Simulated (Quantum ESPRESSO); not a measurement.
# KClO2: valence-band photoemission, part 8 of 16

Wanted: projected DOS of KClO2, weighted into photoemission and X-ray emission spectra, at several levels of theory.

Quantum ESPRESSO 7.5; DFT, PBEsol, plane waves, ultrasoft GBRV pseudopotentials, scalar-relativistic (the session's first sound run).

So far. Step 5 (The base run: bands): The path shows an indirect gap of 2.19 eV (valence top at Γ, conduction bottom at Y). The least direct gap is 2.93 eV. Step 6 (With LDA: self-consistent run): At this level the gap is 2.11 eV on the k-mesh of the self-consistent run, which can miss the band edges.

**8. Projected DOS and spectra**

Level of this step: DFT, LDA, plane waves, ultrasoft GBRV pseudopotentials, scalar-relativistic (Quantum ESPRESSO).

projwfc.x splits the states by atom and shell, which the spectra need, since each shell has its own cross section.

projwfc.in reads:

```
&projwfc
  prefix = 'pes'
  outdir = './tmp'
  filpdos = 'pes'
  ngauss = 0
  degauss = 0.00735
  DeltaE = 0.05
  Emin = -23.91
  Emax = 18.09
/
```

Command:

```bash
$ OMP_NUM_THREADS=1 mpirun -n 4 projwfc.x -nk 4 -in projwfc.in > projwfc.out
```

The program printed:

```text
[banner, memory and clock lines left out]
Program PROJWFC v.7.5 starts

          URL

     ./tmp/pes.save/

     IMPORTANT: XC functional enforced from input :
     Exchange-correlation= PZ
                           (   1   1   0   0   0   0   0)
     Any further DFT definition will be discarded
     Please, verify this is what you really want

     G-vector sticks info

     Check: negative core charge=   -0.000002

     negative rho (up, down):  2.462E-02 0.000E+00

     Gaussian broadening (read from input): ngauss,degauss=   0    0.007350

     Calling projwave ....

  Problem Sizes
  natomwfc =           40
  nbnd     =           48
  nkstot   =           84
  npwx     =         4198
  nkb      =          124

     Atomic states used for projection
     (read from pseudopotential files):

     state #   1: atom   1 (K  ), wfc  1 (l=0 m= 1)
     state #   2: atom   1 (K  ), wfc  2 (l=1 m= 1)
     state #   3: atom   1 (K  ), wfc  2 (l=1 m= 2)
     state #   4: atom   1 (K  ), wfc  2 (l=1 m= 3)
     state #   5: atom   1 (K  ), wfc  3 (l=0 m= 1)
     state #   6: atom   1 (K  ), wfc  4 (l=1 m= 1)
     state #   7: atom   1 (K  ), wfc  4 (l=1 m= 2)
     state #   8: atom   1 (K  ), wfc  4 (l=1 m= 3)
     state #   9: atom   2 (K  ), wfc  1 (l=0 m= 1)
     state #  10: atom   2 (K  ), wfc  2 (l=1 m= 1)
     state #  11: atom   2 (K  ), wfc  2 (l=1 m= 2)
     state #  12: atom   2 (K  ), wfc  2 (l=1 m= 3)
     state #  13: atom   2 (K  ), wfc  3 (l=0 m= 1)
     state #  14: atom   2 (K  ), wfc  4 (l=1 m= 1)
     state #  15: atom   2 (K  ), wfc  4 (l=1 m= 2)
     state #  16: atom   2 (K  ), wfc  4 (l=1 m= 3)
     state #  17: atom   3 (Cl ), wfc  1 (l=0 m= 1)
     state #  18: atom   3 (Cl ), wfc  2 (l=1 m= 1)
     state #  19: atom   3 (Cl ), wfc  2 (l=1 m= 2)
     state #  20: atom   3 (Cl ), wfc  2 (l=1 m= 3)
     state #  21: atom   4 (Cl ), wfc  1 (l=0 m= 1)
     state #  22: atom   4 (Cl ), wfc  2 (l=1 m= 1)
     state #  23: atom   4 (Cl ), wfc  2 (l=1 m= 2)
     state #  24: atom   4 (Cl ), wfc  2 (l=1 m= 3)
     state #  25: atom   5 (O  ), wfc  1 (l=0 m= 1)
     state #  26: atom   5 (O  ), wfc  2 (l=1 m= 1)
     state #  27: atom   5 (O  ), wfc  2 (l=1 m= 2)
     state #  28: atom   5 (O  ), wfc  2 (l=1 m= 3)
     state #  29: atom   6 (O  ), wfc  1 (l=0 m= 1)
     state #  30: atom   6 (O  ), wfc  2 (l=1 m= 1)
     state #  31: atom   6 (O  ), wfc  2 (l=1 m= 2)
     state #  32: atom   6 (O  ), wfc  2 (l=1 m= 3)
     state #  33: atom   7 (O  ), wfc  1 (l=0 m= 1)
     state #  34: atom   7 (O  ), wfc  2 (l=1 m= 1)
     state #  35: atom   7 (O  ), wfc  2 (l=1 m= 2)
     state #  36: atom   7 (O  ), wfc  2 (l=1 m= 3)
     state #  37: atom   8 (O  ), wfc  1 (l=0 m= 1)
     state #  38: atom   8 (O  ), wfc  2 (l=1 m= 1)
     state #  39: atom   8 (O  ), wfc  2 (l=1 m= 2)
     state #  40: atom   8 (O  ), wfc  2 (l=1 m= 3)

 k =   0.0000000000  0.0000000000  0.0000000000
==== e(   1) =   -24.59119 eV ====
     psi = 0.488*[#   1]+0.488*[#   9]+0.011*[#   5]+0.011*[#  13]
    |psi|^2 = 1.000
==== e(   2) =   -24.55270 eV ====
     psi = 0.497*[#   1]+0.497*[#   9]+0.001*[#  26]+0.001*[#  30]+0.001*[#  34]
          +0.001*[#  38]
    |psi|^2 = 1.000
==== e(   3) =   -18.79157 eV ====
     psi = 0.185*[#  17]+0.185*[#  21]+0.092*[#  25]+0.092*[#  29]+0.092*[#  33]
          +0.092*[#  37]+0.058*[#   5]+0.058*[#  13]+0.020*[#  20]+0.020*[#  24]
          +0.017*[#  27]+0.017*[#  31]+0.017*[#  35]+0.017*[#  39]+0.007*[#  28]
          +0.007*[#  32]+0.007*[#  36]+0.007*[#  40]+0.002*[#   1]+0.002*[#   9]

    |psi|^2 = 0.994
==== e(   4) =   -18.77187 eV ====
     psi = 0.170*[#  17]+0.170*[#  21]+0.087*[#   6]+0.087*[#  14]+0.085*[#  25]
          +0.085*[#  29]+0.085*[#  33]+0.085*[#  37]+0.022*[#  20]+0.022*[#  24]
          +0.017*[#  27]+0.017*[#  31]+0.017*[#  35]+0.017*[#  39]+0.007*[#  28]
          +0.007*[#  32]+0.007*[#  36]+0.007*[#  40]
    |psi|^2 = 0.994
==== e(   5) =   -15.11286 eV ====
     psi = 0.187*[#  25]+0.187*[#  29]+0.187*[#  33]+0.187*[#  37]+0.099*[#  19]
          +0.099*[#  23]+0.005*[#  27]+0.005*[#  31]+0.005*[#  35]+0.005*[#  39]
          +0.005*[#  28]+0.005*[#  32]+0.005*[#  36]+0.005*[#  40]
    |psi|^2 = 0.988
==== e(   6) =   -15.11244 eV ====
     psi = 0.188*[#  25]+0.188*[#  29]+0.188*[#  33]+0.188*[#  37]+0.098*[#  19]
          +0.098*[#  23]+0.005*[#  27]+0.005*[#  31]+0.005*[#  35]+0.005*[#  39]
          +0.005*[#  28]+0.005*[#  32]+0.005*[#  36]+0.005*[#  40]
    |psi|^2 = 0.988
==== e(   7) =    -8.86811 eV ====
     psi = 0.276*[#   2]+0.276*[#  10]+0.099*[#  17]+0.099*[#  21]+0.037*[#  25]
          +0.037*[#  29]+0.037*[#  33]+0.037*[#  37]+0.013*[#   6]+0.013*[#  14]
          +0.010*[#  27]+0.010*[#  31]+0.010*[#  35]+0.010*[#  39]+0.008*[#  20]
          +0.008*[#  24]+0.004*[#  28]+0.004*[#  32]+0.004*[#  36]+0.004*[#  40]
          +0.003*[#   4]+0.003*[#  12]
    |psi|^2 = 1.000
==== e(   8) =    -8.35699 eV ====
     psi = 0.209*[#  17]+0.209*[#  21]+0.107*[#  25]+0.107*[#  29]+0.107*[#  33]
          +0.107*[#  37]+0.036*[#  20]+0.036*[#  24]+0.010*[#  27]+0.010*[#  31]
          +0.010*[#  35]+0.010*[#  39]+0.009*[#  28]+0.009*[#  32]+0.009*[#  36]
          +0.009*[#  40]+0.002*[#   5]+0.002*[#  13]
    |psi|^2 = 0.998
==== e(   9) =    -8.30045 eV ====
     psi = 0.483*[#   4]+0.483*[#  12]+0.005*[#   8]+0.005*[#  16]+0.003*[#  20]
          +0.003*[#  24]+0.003*[#   2]+0.003*[#  10]+0.002*[#  27]+0.002*[#  31]
          +0.002*[#  35]+0.002*[#  39]
    |psi|^2 = 1.000
==== e(  10) =    -8.25830 eV ====
     psi = 0.489*[#   3]+0.489*[#  11]+0.004*[#   7]+0.004*[#  15]+0.001*[#  28]
          +0.001*[#  32]+0.001*[#  36]+0.001*[#  40]+0.001*[#  27]+0.001*[#  31]
          +0.001*[#  35]+0.001*[#  39]
    |psi|^2 = 1.000
==== e(  11) =    -8.22652 eV ====
     psi = 0.477*[#   4]+0.477*[#  12]+0.012*[#   2]+0.012*[#  10]+0.009*[#   8]
          +0.009*[#  16]
    |psi|^2 = 1.000
==== e(  12) =    -8.21781 eV ====
     psi = 0.488*[#   3]+0.488*[#  11]+0.010*[#   7]+0.010*[#  15]
    |psi|^2 = 1.000
==== e(  13) =    -8.13548 eV ====
     psi = 0.468*[#   2]+0.468*[#  10]+0.014*[#   6]+0.014*[#  14]+0.013*[#   4]
          +0.013*[#  12]+0.002*[#  26]+0.002*[#  30]+0.002*[#  34]+0.002*[#  38]

    |psi|^2 = 1.000
==== e(  14) =    -7.84214 eV ====
     psi = 0.202*[#   2]+0.202*[#  10]+0.117*[#  17]+0.117*[#  21]+0.067*[#  25]
          +0.067*[#  29]+0.067*[#  33]+0.067*[#  37]+0.032*[#  20]+0.032*[#  24]
[...]
+0.002*[#  31]+0.002*[#  35]+0.002*[#  39]
    |psi|^2 = 0.999
==== e(  15) =    -3.58725 eV ====
     psi = 0.234*[#  20]+0.234*[#  24]+0.094*[#  27]+0.094*[#  31]+0.094*[#  35]
[...]
+0.005*[#  28]+0.005*[#  32]+0.005*[#  36]+0.005*[#  40]
[...]
+0.005*[#  28]+0.005*[#  32]+0.005*[#  36]+0.005*[#  40]
[...]
+0.002*[#   4]+0.002*[#  12]
[...]
+0.002*[#  35]+0.002*[#  39]
[...]
+0.001*[#  35]+0.001*[#  39]
[...]
+0.005*[#  10]
[...]
psi = 0.488*[#   3]+0.488*[#  11]+0.010*[#   7]+0.010*[#  15]
[...]
+0.001*[#  39]
[...]
+0.002*[#  31]+0.002*[#  35]+0.002*[#  39]
[...]
+0.047*[#  25]+0.047*[#  29]+0.047*[#  33]+0.047*[#  37]
[...]
+0.048*[#  25]+0.048*[#  29]+0.048*[#  33]+0.048*[#  37]
[...]
+0.003*[#  38]
[...]
+0.001*[#   9]
[...]
+0.001*[#   5]+0.001*[#  13]
[...]
+0.002*[#  14]
[...]
psi = 0.241*[#  26]+0.241*[#  30]+0.241*[#  34]+0.241*[#  38]
[...]
+0.001*[#  26]+0.001*[#  30]+0.001*[#  34]+0.001*[#  38]
[...]
+0.004*[#   3]+0.004*[#  11]+0.003*[#  19]+0.003*[#  23]
[...]
+0.001*[#  36]+0.001*[#  40]
[...]
+0.001*[#   2]+0.001*[#  10]
[...]
+0.004*[#  15]
[...]
+0.009*[#  25]+0.009*[#  29]+0.009*[#  33]+0.009*[#  37]
[...]
+0.002*[#  14]
[...]
+0.002*[#   1]+0.002*[#   9]
[...]
psi = 0.003*[#   7]+0.003*[#  15]+0.002*[#  19]+0.002*[#  23]
[...]
psi = 0.006*[#   7]+0.006*[#  15]
[...]
+0.001*[#  16]
[...]
+0.004*[#  39]
[...]
+0.001*[#  36]+0.001*[#  40]
[...]
psi = 0.002*[#  26]+0.002*[#  30]+0.002*[#  34]+0.002*[#  38]
[...]
k =   0.0000000000  0.0000000000  0.2001593032
[...]
psi = 0.480*[#   1]+0.480*[#   9]+0.018*[#   6]+0.018*[#  14]
[...]
+0.002*[#   1]+0.002*[#   9]
[...]
+0.001*[#   1]+0.001*[#   9]
[...]
+0.001*[#  35]+0.001*[#  39]
[...]
psi = 0.489*[#   3]+0.489*[#  11]+0.008*[#   7]+0.008*[#  15]
[...]
psi = 0.013*[#   7]+0.013*[#  15]
[...]
psi = 0.016*[#   7]+0.016*[#  15]
[...]
psi = 0.010*[#   8]+0.010*[#  16]+0.009*[#   6]+0.009*[#  14]
[...]
k =   0.0000000000  0.0000000000 -0.3002389548
[...]
psi = 0.471*[#   1]+0.471*[#   9]+0.028*[#   6]+0.028*[#  14]
[...]
psi = 0.471*[#   1]+0.471*[#   9]+0.028*[#   6]+0.028*[#  14]
[...]
psi = 0.489*[#   3]+0.489*[#  11]+0.007*[#   7]+0.007*[#  15]
[...]
psi = 0.489*[#   3]+0.489*[#  11]+0.007*[#   7]+0.007*[#  15]
[...]
psi = 0.020*[#   7]+0.020*[#  15]
[...]
psi = 0.020*[#   7]+0.020*[#  15]
[...]
k =   0.0900958732  0.0867743664  0.0000000000
[...]
psi = 0.241*[#  26]+0.241*[#  30]+0.241*[#  34]+0.241*[#  38]
[...]
k =   0.0900958732  0.0867743664  0.1000796516
[...]
psi = 0.240*[#  26]+0.240*[#  30]+0.240*[#  34]+0.240*[#  38]
[...]
k =   0.0900958732  0.0867743664  0.2001593032
[...]
+0.002*[#   5]+0.002*[#  13]+0.001*[#   3]+0.001*[#  11]
[...]
+0.005*[#   5]+0.005*[#  13]+0.003*[#   4]+0.003*[#  12]
[...]
+0.001*[#  27]+0.001*[#  31]+0.001*[#  35]+0.001*[#  39]
[...]
+0.002*[#   2]+0.002*[#  10]+0.001*[#   7]+0.001*[#  15]
[...]
==== e(  2
[... cut ...]
[#  17]+0.004*[#  21]+0.004*[#   8]+0.004*[#  16]+0.003*[#   1]
[...]
+0.001*[#  25]+0.001*[#  29]+0.001*[#  33]+0.001*[#  37]
[...]
+0.002*[#  36]+0.002*[#  40]+0.001*[#   1]+0.001*[#   9]
[...]
+0.002*[#  34]+0.002*[#  38]+0.002*[#  18]+0.002*[#  22]
[...]
k =  -0.0000000000 -0.5206461983  0.2001593032
[...]
+0.002*[#   6]+0.002*[#  14]
[...]
+0.002*[#   5]+0.002*[#  13]
[...]
+0.002*[#  40]
[...]
+0.010*[#  15]
[...]
+0.013*[#  15]+0.001*[#   3]+0.001*[#  11]
[...]
+0.001*[#   1]+0.001*[#   9]
[...]
+0.001*[#  25]+0.001*[#  29]+0.001*[#  33]+0.001*[#  37]
[...]
+0.001*[#  33]+0.001*[#  37]
[...]
+0.016*[#  15]+0.004*[#   3]+0.004*[#  11]
[...]
+0.005*[#  15]+0.002*[#   3]+0.002*[#  11]
[...]
+0.001*[#  37]
[...]
+0.001*[#  34]+0.001*[#  38]
[...]
+0.001*[#   4]+0.001*[#  12]
[...]
+0.001*[#   4]+0.001*[#  12]
[...]
+0.006*[#  39]
[...]
+0.001*[#  38]
[...]
+0.007*[#  39]
[...]
+0.001*[#  38]
[...]
+0.002*[#  37]+0.001*[#  20]+0.001*[#  24]
[...]
+0.002*[#  37]+0.001*[#   1]+0.001*[#   9]
[...]
psi = 0.179*[#   5]+0.179*[#  13]+0.066*[#   8]+0.066*[#  16]+0.018*[#   6]
[...]
+0.001*[#  29]+0.001*[#  33]+0.001*[#  37]
    |psi|^2 = 0.652
==== e(  37) =    11.93893 eV ====
     psi = 0.088*[#   8]+0.088*[#  16]+0.048*[#   5]+0.048*[#  13]+0.017*[#   6]
[...]
+0.002*[#  30]+0.002*[#  34]+0.002*[#  38]
    |psi|^2 = 0.423
==== e(  38) =    12.51889 eV ====
     psi = 0.159*[#   6]+0.159*[#  14]+0.006*[#   1]+0.006*[#   9]+0.003*[#  28]
[...]
+0.001*[#  33]+0.001*[#  37]
    |psi|^2 = 0.377
==== e(  39) =    12.56572 eV ====
     psi = 0.180*[#   7]+0.180*[#  15]+0.023*[#  19]+0.023*[#  23]+0.006*[#  28]
[...]
|psi|^2 = 0.469
==== e(  40) =    12.74300 eV ====
     psi = 0.234*[#   7]+0.234*[#  15]+0.012*[#  19]+0.012*[#  23]+0.005*[#  26]
[...]
+0.003*[#  40]+0.002*[#  25]+0.002*[#  29]+0.002*[#  33]+0.002*[#  37]

    |psi|^2 = 0.551
==== e(  41) =    13.10722 eV ====
     psi = 0.069*[#   7]+0.069*[#  15]+0.004*[#  19]+0.004*[#  23]+0.004*[#  27]
          +0.004*[#  31]+0.004*[#  35]+0.004*[#  39]+0.003*[#  26]+0.003*[#  30]
          +0.003*[#  34]+0.003*[#  38]+0.001*[#  25]+0.001*[#  29]+0.001*[#  33]
          +0.001*[#  37]
    |psi|^2 = 0.178
==== e(  42) =    13.17030 eV ====
     psi = 0.068*[#   6]+0.068*[#  14]+0.037*[#   5]+0.037*[#  13]+0.034*[#   8]
          +0.034*[#  16]+0.008*[#  27]+0.008*[#  31]+0.008*[#  35]+0.008*[#  39]
          +0.006*[#  20]+0.006*[#  24]+0.003*[#  28]+0.003*[#  32]+0.003*[#  36]
          +0.003*[#  40]+0.002*[#  17]+0.002*[#  21]
    |psi|^2 = 0.340
==== e(  43) =    13.47053 eV ====
     psi = 0.031*[#   6]+0.031*[#  14]+0.022*[#   8]+0.022*[#  16]+0.006*[#  27]
          +0.006*[#  31]+0.006*[#  35]+0.006*[#  39]+0.005*[#  20]+0.005*[#  24]
          +0.003*[#  17]+0.003*[#  21]+0.002*[#   5]+0.002*[#  13]+0.002*[#   1]
          +0.002*[#   9]+0.001*[#  26]+0.001*[#  30]+0.001*[#  34]+0.001*[#  38]

    |psi|^2 = 0.163
==== e(  44) =    13.50697 eV ====
     psi = 0.055*[#   7]+0.055*[#  15]+0.003*[#  26]+0.003*[#  30]+0
```

It took 2.6 s on 4 MPI ranks of Arm Neoverse V1, shared host; 11 s of CPU time.

Numbers from this step:

* gap from the DOS mesh: 2.113 eV
* share of occupied states in no projected shell: 0.0104 of the occupied states in the window

Maxima picked by a test of local sharpness, so broad peaks and shoulders can be missing; peaks within 0.45 eV of a curve's cut are left out. Valence peaks, by row:

```
photon energy (eV)  binding energy (eV)  height (% of the maximum within 13 eV)  main shell  its share (%)
              21.2                    7                                   60.07       Cl 3p          52.51
              21.2                 3.15                                     100        O 2p          97.97
              21.2                  0.6                                   63.29        O 2p          64.03
              40.8                 19.7                                   4.502        O 2s          71.68
              40.8                 12.8                                   13.11        K 3p          63.81
              40.8                    7                                    32.9        O 2p          88.17
              40.8                 3.15                                     100        O 2p          99.59
              40.8                  0.6                                   43.01        O 2p          95.79
               100                 23.2                                   10.47        O 2s          54.28
               100                 19.7                                   14.87        O 2s          77.76
               100                 12.8                                   58.87        K 3p          79.71
               100                    7                                   50.55        O 2p          56.43
               100                 3.15                                     100        O 2p          97.94
               100                  0.6                                   52.72        O 2p          76.86
              1487                 23.2                                   18.98       Cl 3s          51.41
              1487                 19.7                                    20.3        O 2s             83
              1487                 12.8                                     100        K 3p          79.55
              1487                    7                                   28.69       Cl 3p          59.92
              1487                  3.3                                   13.25        O 2p          63.17
              1487                  0.6                                   16.56       Cl 3p          74.78
              5415                 23.2                                   33.21       Cl 3s          66.26
              5415                 19.7                                   25.16        O 2s          84.93
              5415                12.85                                     100        K 3p           63.3
              5415                 7.05                                   25.58       Cl 3p           47.7
              5415                 3.45                                    11.8       Cl 3s          57.87
              5415                  0.6                                   10.97       Cl 3p          81.02
```

Spectra as before, but with a recipe of its own (widths, and in some runs the light), which changes peak heights and what is resolved: Gaussian 0.3 eV, Lorentzian 0.05 eV plus 0.08 times the binding energy, unpolarised light, analyser at 54.7°, Fermi edge at 20 K; some photon energies differ too.

Side by side:

```
                  quantity  this run  base run  difference
gap from the DOS mesh (eV)     2.113     2.192     -0.0790
```

One result that differs is the gap from the DOS mesh, 2.11 eV against 2.19 eV.

(Part 8 of 16 ends here.)

[Logs are printed without paths, hosts, clocks, repeated set-up lines and the standing remarks that a program may print on its own settings, such as how far it seeks lower states.]

[Hosts, paths, dates, database ids (printed as entryN), source tags and the programs' standing remarks are cut or masked in the printed files.]

[Maps of the electrostatic potential energy from the unnamed code leave out the sawtooth potential of an applied field or a dipole correction, so their vacuum need not be flat; work functions include it.]

[Peak lists hold at most the 14 tallest peaks of each spectrum; further lines can be left out.]
